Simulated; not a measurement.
**Where Hf_Ga puts its levels in the gap of Ga2O3 (C2/m)**

Charge states of Hf_Ga in Ga2O3 (C2/m), set against the band edges. Model: a cell of 120 host atoms with 1 Ga taken out and 1 Hf put in.

Method: place-levels on r2SCAN runs: charge-transition levels and formation energies with image-charge correction and potential alignment at the atomic sites; PAW set soft_1.

**Measured values to reproduce.**

For Ga2O3, monoclinic beta (nominally undoped (-201) EFG wafer, 0.65 mm thick, 300 K), “Theoretical and experimental investigation of optical absorption anisotropy in beta-Ga2O3” (2015, arxiv:1511.02601) gives, by polarised optical absorption, Tauc extrapolation: band gap (optical absorption edge, E parallel to [102]) 4.52 eV [Absorption onset of a 0.65 mm thick n-type (-201) wafer, a different sample from the E||c …].

Most raw output is cut from this account.

### Step 1. Starting point

The cell holds 120 atoms: 47 Ga, 72 O and 1 Hf. Its edges and angles: a = 12.253 Å, b = 9.117 Å, c = 11.616 Å, α = 90.0°, β = 103.8°, γ = 90.0°. It derives from Ga2O3 (space group C2/m). Nearest the centre at fractional (0.591, 0.500, 0.397): Hf48 at 0.00 Å, O78 at 1.83 Å, O90 at 1.84 Å, O50 at 1.84 Å, O56 at 1.87 Å, Ga88 at 3.04 Å, Ga8 at 3.04 Å, Ga42 at 3.28 Å.

The host's dielectric constants go in as inputs: (4.07, 4.18, 4.18) for the electrons alone, principal values (10.78, 10.83, 13.86) with the ions, computed on the host (DFPT, PBEsol, on the r2SCAN cell), and a cell off the functional's own equilibrium shifts the ionic part.

The cell's shortest repeat is 9.1 Å.

### Step 2. Charge states

Levels follow from differences of total energies between charge states, each relaxed by itself.

Random displacements of about 0.05 Å break the site symmetry at the start, so that the relaxation can reach a distorted minimum if there is one. Forces are taken at one point at (¼, ¼, ¼). The cell holds 1 electron more than the neutral one, with a uniform background that keeps it neutral on the whole.

The sampling was tested on the host first: at the k-points planned (1x1x1 shifted 0.25 0.25 0.25) its energy lies 0.000 eV an atom from the dense-mesh value, under the bound of 0.02 eV set for this test; that bounds the host's error, not the defect's.

One state's input; the others differ in charge, spin, start and seed, and in occupations where the table says so.

qm1.relax/input.yaml

```yaml
crystal:
  lattice:
    - [12.25319083, 0.0, -0.00523009]
    - [0.0, 3.03896096, 0.0]
    - [-1.38346229, 0.0, 5.64095242]
  atoms:
    - { symbol: Ga, position: [0.34129147, 0.0, 0.68554557] }
    - { symbol: Ga, position: [0.84129147, 0.5, 0.68554557] }
    - { symbol: Ga, position: [0.15870853, 0.5, 0.31445443] }
    - { symbol: Ga, position: [0.65870853, 0.0, 0.31445443] }
    - { symbol: Ga, position: [0.4094761, 0.5, 0.2051927] }
    - { symbol: Ga, position: [0.9094761, 0.0, 0.2051927] }
    - { symbol: Ga, position: [0.0905239, 0.0, 0.7948073] }
    - { symbol: Ga, position: [0.5905239, 0.5, 0.7948073] }
    - { symbol: O, position: [0.003746, 0.5, 0.74380369] }
    - { symbol: O, position: [0.503746, 0.0, 0.74380369] }
    - { symbol: O, position: [0.496254, 0.0, 0.25619631] }
    - { symbol: O, position: [0.996254, 0.5, 0.25619631] }
    - { symbol: O, position: [0.32666853, 0.5, 0.43647625] }
    - { symbol: O, position: [0.82666853, 0.0, 0.43647625] }
    - { symbol: O, position: [0.17333147, 0.0, 0.56352375] }
    - { symbol: O, position: [0.67333147, 0.5, 0.56352375] }
    - { symbol: O, position: [0.16419004, 0.0, 0.10911846] }
    - { symbol: O, position: [0.66419004, 0.5, 0.10911846] }
    - { symbol: O, position: [0.33580996, 0.5, 0.89088154] }
    - { symbol: O, position: [0.83580996, 0.0, 0.89088154] }
  supercell: [1, 3, 2]
  defects: [{ substitution: { at: 47, symbol: Hf } }]
total_charge: -1
basis:
  ecutwfc: 500
  xc_grid: 2
hamiltonian:
  xc: r2scan
  pseudopotentials: { kind: paw, paw: { folder: soft_1 } }
kpoints:
  mp_grid: { grid: [1, 1, 1], shift: [0.25, 0.25, 0.25] }
scf:
  occupations: { method: fixed }
  max_iter: 100
output:
  forces: true
  charged_corrections:
    epsilon: [4.07, 4.18, 4.18]
    static_epsilon: [[11.02, 0.0, -0.83], [0.0, 10.83, 0.0], [-0.83, 0.0, 13.62]]
relax:
  f_tol: 0.02
  max_steps: 80
  random_displacement: { amplitude: 0.05, seed: 1084 }
checkpoint:
  write: "../qm1.relax.run"
  compress: false
  write_wavefunctions: true
  write_every: 100000
```

Run with:

```
$ dft run input.yaml --threads 32 --pin off --max-ram 56524MiB --backend cuda --events-out ev --progress --plain --runs-dir out --max-vram 78GiB
```

The relaxed structure is kept and the sampling changed to a 2×2×2 shifted mesh.

The run of this state that the levels use, under r2SCAN:

qm1.point/input.yaml

```yaml
crystal:
  checkpoint: "../qm1.relax.run"
  host: checkpoint
total_charge: -1
basis:
  ecutwfc: 500
  xc_grid: 2
hamiltonian:
  xc: r2scan
  pseudopotentials: { kind: paw, paw: { folder: soft_1 } }
kpoints:
  mp_grid: { grid: [2, 2, 2], shift: [0.5, 0.5, 0.5] }
scf:
  occupations: { method: fermi_dirac, width: 0.01 }
  max_iter: 100
output:
  forces: true
  eigenvalues: true
  charged_corrections:
    epsilon: [4.07, 4.18, 4.18]
    static_epsilon: [[11.02, 0.0, -0.83], [0.0, 10.83, 0.0], [-0.83, 0.0, 13.62]]
    defect_position: [0.590524, 0.5, 0.397404]
  eigenstates: { localisation: true }
  populations: true
  band_densities: [{ bands: [v1, v1] }, { bands: [c1, c1] }]
  write_density: true
  write_potential: true
  volumetric_format: npy
checkpoint:
  read: "../qm1.relax.run"
  write: "../qm1.point.run"
  compress: false
  write_wavefunctions: false
  write_every: 100000
```

Relaxations under r2SCAN at one point at (¼, ¼, ¼); times on 1 × NVIDIA GB200 with 32 threads of Arm Neoverse V2, shared host:

```
charge  moment (μB)  occupations    outcome  steps  largest displacement against the far atoms (Å)  time
    −1            0        fixed  converged      9                                            0.12  14 s
     0            1        fixed  converged      7                                            0.12  21 s
    +1            0        fixed  converged      6                                            0.12  13 s
    −1            2        fixed  converged      8                                            0.12  20 s
```

Single points under r2SCAN at a 2×2×2 shifted mesh; times on 1 × NVIDIA GB200 with 32 threads of Arm Neoverse V2, shared host:

| charge | moment (μB) | occupations | outcome | time |
| --- | --- | --- | --- | --- |
| −1 | 0 | fermi-dirac | converged | 7.6 s |
| 0 | 1 | fermi-dirac | converged | 17 s |
| +1 | 0 | fermi-dirac | converged | 6.7 s |
| −1 | 2 | fermi-dirac | converged | 17 s |

Distances (Å) from Hf48 to the nearest atoms after relaxation with r2SCAN:

| charge | moment (μB) | 1. | 2. | 3. | 4. | 5. | 6. |
| --- | --- | --- | --- | --- | --- | --- | --- |
| −1 | 0 | O 1.93 | O 1.93 | O 1.93 | O 1.96 | Ga 3.10 | Ga 3.11 |
| −1 | 2 | O 1.93 | O 1.93 | O 1.93 | O 1.96 | Ga 3.10 | Ga 3.11 |
| 0 | 1 | O 1.93 | O 1.93 | O 1.93 | O 1.96 | Ga 3.10 | Ga 3.10 |
| +1 | 0 | O 1.93 | O 1.93 | O 1.93 | O 1.97 | Ga 3.10 | Ga 3.10 |

### Step 3. place-levels, r2SCAN

A charged cell interacts with its images and the background, and its potential has another zero than the host's. place-levels removes the first by a point-charge model, screened by the static dielectric constant since the ions have relaxed around the charge, and the second by comparing potentials at atoms far from the defect.

The host is a run of the defect-free crystal in the same cutoffs, grids and k-points, so that basis and sampling errors cancel in part in the differences. Its band edges come from a run of the primitive cell that searches the zone for them. The host is run in a cell of 20 atoms on a matching mesh. Chemical potentials are energies per atom of Ga (alpha-Ga (Cmce)) and Hf (hcp), run with the same functional and cutoff.

levels.point.yaml

```yaml
host:
  run: host.point.run
  levels_from: { run: edges.point.run }
states: [qm1.point.run, q0_M1.point.run, qp1.point.run, qm1_M2.point.run]
geometry_from:
  qm1.point.run: qm1.relax.run
  q0_M1.point.run: q0_M1.relax.run
  qp1.point.run: qp1.relax.run
  qm1_M2.point.run: qm1_M2.relax.run
  host.point.run: host.relax.run
chemical_potentials:
  Ga:
    energy: -3790.270342
    dataset: <sha256 of the dataset>
  Hf:
    energy: -15733.791958
    dataset: "<sha256 of the dataset>"
epsilon: [4.07, 4.18, 4.18]
static_epsilon:
  - [11.02, 0.0, -0.83]
  - [0.0, 10.83, 0.0]
  - [-0.83, 0.0, 13.62]
vertical:
  - { from: qm1.point.run, to: qm1.point_neutral.run }
  - { from: qp1.point.run, to: qp1.point_neutral.run }
  - { from: qm1_M2.point.run, to: qm1_M2.point_neutral.run }
```

Run with:

```
$ dft place-levels levels.point.yaml -- --threads 32 --pin off --max-ram 56524MiB --backend cuda --max-vram 78GiB
```

It took 0.53 s on 32 threads of Arm Neoverse V2, shared host.

Levels between the charges placed, in eV above the valence top:

```
        gap (eV)  (+1/0)  (0/−1)
r2SCAN      3.04    3.05    3.04
```

Corrections by state:

```csv
charge,moment (μB),image terms and alignment (eV),band filling (eV),ε used,"over the lowest of its charge, as the program ranks them, band filling apart (eV)"
+1,0.0,0.344,-,"principal values (10.78, 10.83, 13.86)",0.000
0,1.0,0.000,-0.644,-,0.000
−1,0.0,-0.140,-1.502,"principal values (10.78, 10.83, 13.86)",0.000
−1,2.0,-0.143,-,"principal values (10.78, 10.83, 13.86)",0.929
```

The charged structures listed were also run neutral, and place-levels reads from each pair, by the potential or the spins, how wide the charge is by which they differ; that can be the carrier of either run.

```
charge  rms radius (Å)  spread where it is widest against the cell (Å)  wide from (Å)  reading
    +1             8.4                                            5.56           2.06     wide
    −1             8.4                                            5.62           2.06     wide
```

The neutral runs of these pairs need not share the spin of the lowest neutral state, and very wide values only mean spread over the cell.

From the program's caveats on the states, each cut to its opening words:

- charge +1, −1: it parts from the run at its places by a charge that spreads by about 5.6 Å along one vector (2.1 Å or more is wide), by its potential at epsilon [4.07, 4.18, [...]
- charge 0 (1 μB): a band-filling correction moves a carrier to the host's band edge, which changes its energy by -0.644 eV
- charge 0 (1 μB): its moments are held at its close (magnetization.spin_locking), by a field of 0.065 eV a Bohr magneton, and its energy and levels are of the state that this [...]
- charge 0 (1 μB), −1 (2 μB): flagged: stability check not made
- charge −1: a band-filling correction moves a carrier to the host's band edge, which changes its energy by -1.502 eV
- charge −1: its alignment with the host at atomic sites is doubtful: the mean over the far sites moves by -0.0727 eV from their farther parts to their nearer, more than [...]
- charge −1 (2 μB): it parts from the run at its places by a charge that spreads by about 5.2 Å along one vector (2.1 Å or more is wide), by its potential at epsilon [4.07, 4.18, [...]
- charge −1 (2 μB): its alignment with the host at atomic sites is doubtful: the mean over the far sites moves by -0.0724 eV from their farther parts to their nearer, more than [...]
- charge −1 (2 μB): its moments are held at its close (magnetization.spin_locking), by a field of 0.531 eV a Bohr magneton, and its energy and levels are of the state that this [...]

The host's formation energy from the elements is -2.085 eV per atom; it sets how far the chemical potentials can move.

Formation energies (eV), Ga-rich (Δμ(Ga) = 0.00 eV, Δμ(O) = -3.48 eV, Δμ(Hf) = 0.00 eV):

```csv
charge,Fermi level at the valence top,at the conduction bottom
+1,-5.35,-2.31
0,-2.30,-2.30
−1,0.75,-2.29
```

Formation energies (eV), O-rich (Δμ(O) = 0.00 eV, Δμ(Ga) = -5.21 eV, Δμ(Hf) = 0.00 eV):

```csv
charge,Fermi level at the valence top,at the conduction bottom
+1,-10.56,-7.52
0,-7.51,-7.51
−1,-4.46,-7.50
```

### Step 4. The same at the relaxations' own k-points

The relaxations' own energies give the levels at their sampling, for comparison.

levels.relax_mesh.yaml

```yaml
host:
  run: host.relax.run
  levels_from: { run: edges.relax.run }
states: [qm1.relax.run, q0_M1.relax.run, qp1.relax.run, qm1_M2.relax.run]
chemical_potentials:
  Ga:
    energy: -3790.270342
    dataset: <sha256 of the dataset>
  Hf:
    energy: -15733.791958
    dataset: "<sha256 of the dataset>"
```

Run with:

```
$ dft place-levels levels.relax_mesh.yaml -- --threads 32 --pin off --max-ram 56524MiB --backend cuda --max-vram 78GiB
```

It took 0.17 s on 32 threads.

Levels between neighbouring charges, in eV above the valence top:

```
                        gap (eV)  (+1/0)  (0/−1)
one point at (¼, ¼, ¼)      3.04    3.05    3.04
  a 2×2×2 shifted mesh      3.04    3.05    3.04
```

Going from one point at (¼, ¼, ¼) to a 2×2×2 shifted mesh moves formation energies against the elements by up to 0.00 eV; band-filling terms, which differ between samplings, are in these energies.

### Step 5. What came out

| Item | Value |
| --- | --- |
| gap of the host | 3.04 eV (r2SCAN) |
| level (plus 1/0) | 3.05 eV above the valence top, past the conduction bottom, not a change between lowest states (3.69 eV above the valence top without the band-filling term) |
| level (0/minus 1) | 3.04 eV above the valence top, past the conduction bottom, not a change between lowest states (3.90 eV above the valence top without the band-filling term) |
| lowest of the charges placed, just above the valence top (0.02 eV) | +1 |
| lowest of the charges placed, just below the conduction bottom (0.02 eV) | +1 |
| lowest formation energy at mid-gap of the charges run, Ga-rich | -3.83 eV |
| lowest formation energy at mid-gap of the charges run, O-rich | -9.04 eV |

What this shows: Of the charges placed (−1, 0 and +1), +1 is the lowest from 0.02 eV above the valence top to 0.02 eV below the conduction bottom, a gap of 3.04 eV. Charges above +1 were not placed, so these runs say nothing of levels that involve them. States placed: +1 at 0 μB; 0 at 1 μB; −1 at 0 μB and 2 μB. Other spin states or structures, where not listed, weren't placed. The program finds carriers beyond a band edge of the host and adds a band-filling term at charge −1 (-1.50 eV) and 0 (-0.64 eV); steps to such a charge show no bound level, and a defect level inside a band would be read the same way. Hf is taken at its element; compounds, which aren't counted here, bound the chemical potentials and would shift these formation energies. The lowest formation energy (Ga-rich and O-rich) is negative across the gap, so the defect would form by itself: these chemical potentials lie beyond what competing compounds allow, or the host is unstable against it. Going from one point at (¼, ¼, ¼) to a 2×2×2 shifted mesh moves formation energies against the elements by up to 0.00 eV; band-filling terms, which differ between samplings, are in these energies. The program doubts the alignment of potentials for at least one state, a sign that the cell is small. Keep in mind: r2SCAN makes the gap too small and tends to spread out bound carriers; where a gas molecule sets a chemical potential or the host's formation energy, its binding is uncorrected; spin–orbit coupling, which can matter with heavy atoms, is left out.

Calculation against experiment:

| quantity | measured | r2SCAN |
| --- | --- | --- |
| band gap (least gap of the host; the measured gap is an optical one, which needn't be the least gap) (eV) | 4.52 | 3.04 (-1.48 eV) |

Measured values from arxiv:1511.02601 (2015).

How well it matches: The band gap is off by -1.48 eV: a clear miss. Local and semilocal functionals usually give gaps below the measured ones. An optical gap can lie under the band gap by the exciton's binding. Zero-point and thermal motion shift the measured gap.

[Logs are printed without paths, hosts, clocks, repeated set-up lines and the standing remarks that a program may print on its own settings, such as how far it seeks lower states.]

[Hosts, paths, dates, database ids (printed as entryN), source tags and the programs' standing remarks are cut or masked in the printed files.]

[Where a table of states has a column of steps, it counts the stored structures, which are thinned; the runs took as many ionic steps or more.]

[A defect's name tells the site on which it was built; relaxed atoms can leave that site.]

[For some hosts the program warned that the k-mesh of the response run may be too coarse for force constants and the static dielectric constant; such warnings are not shown here.]
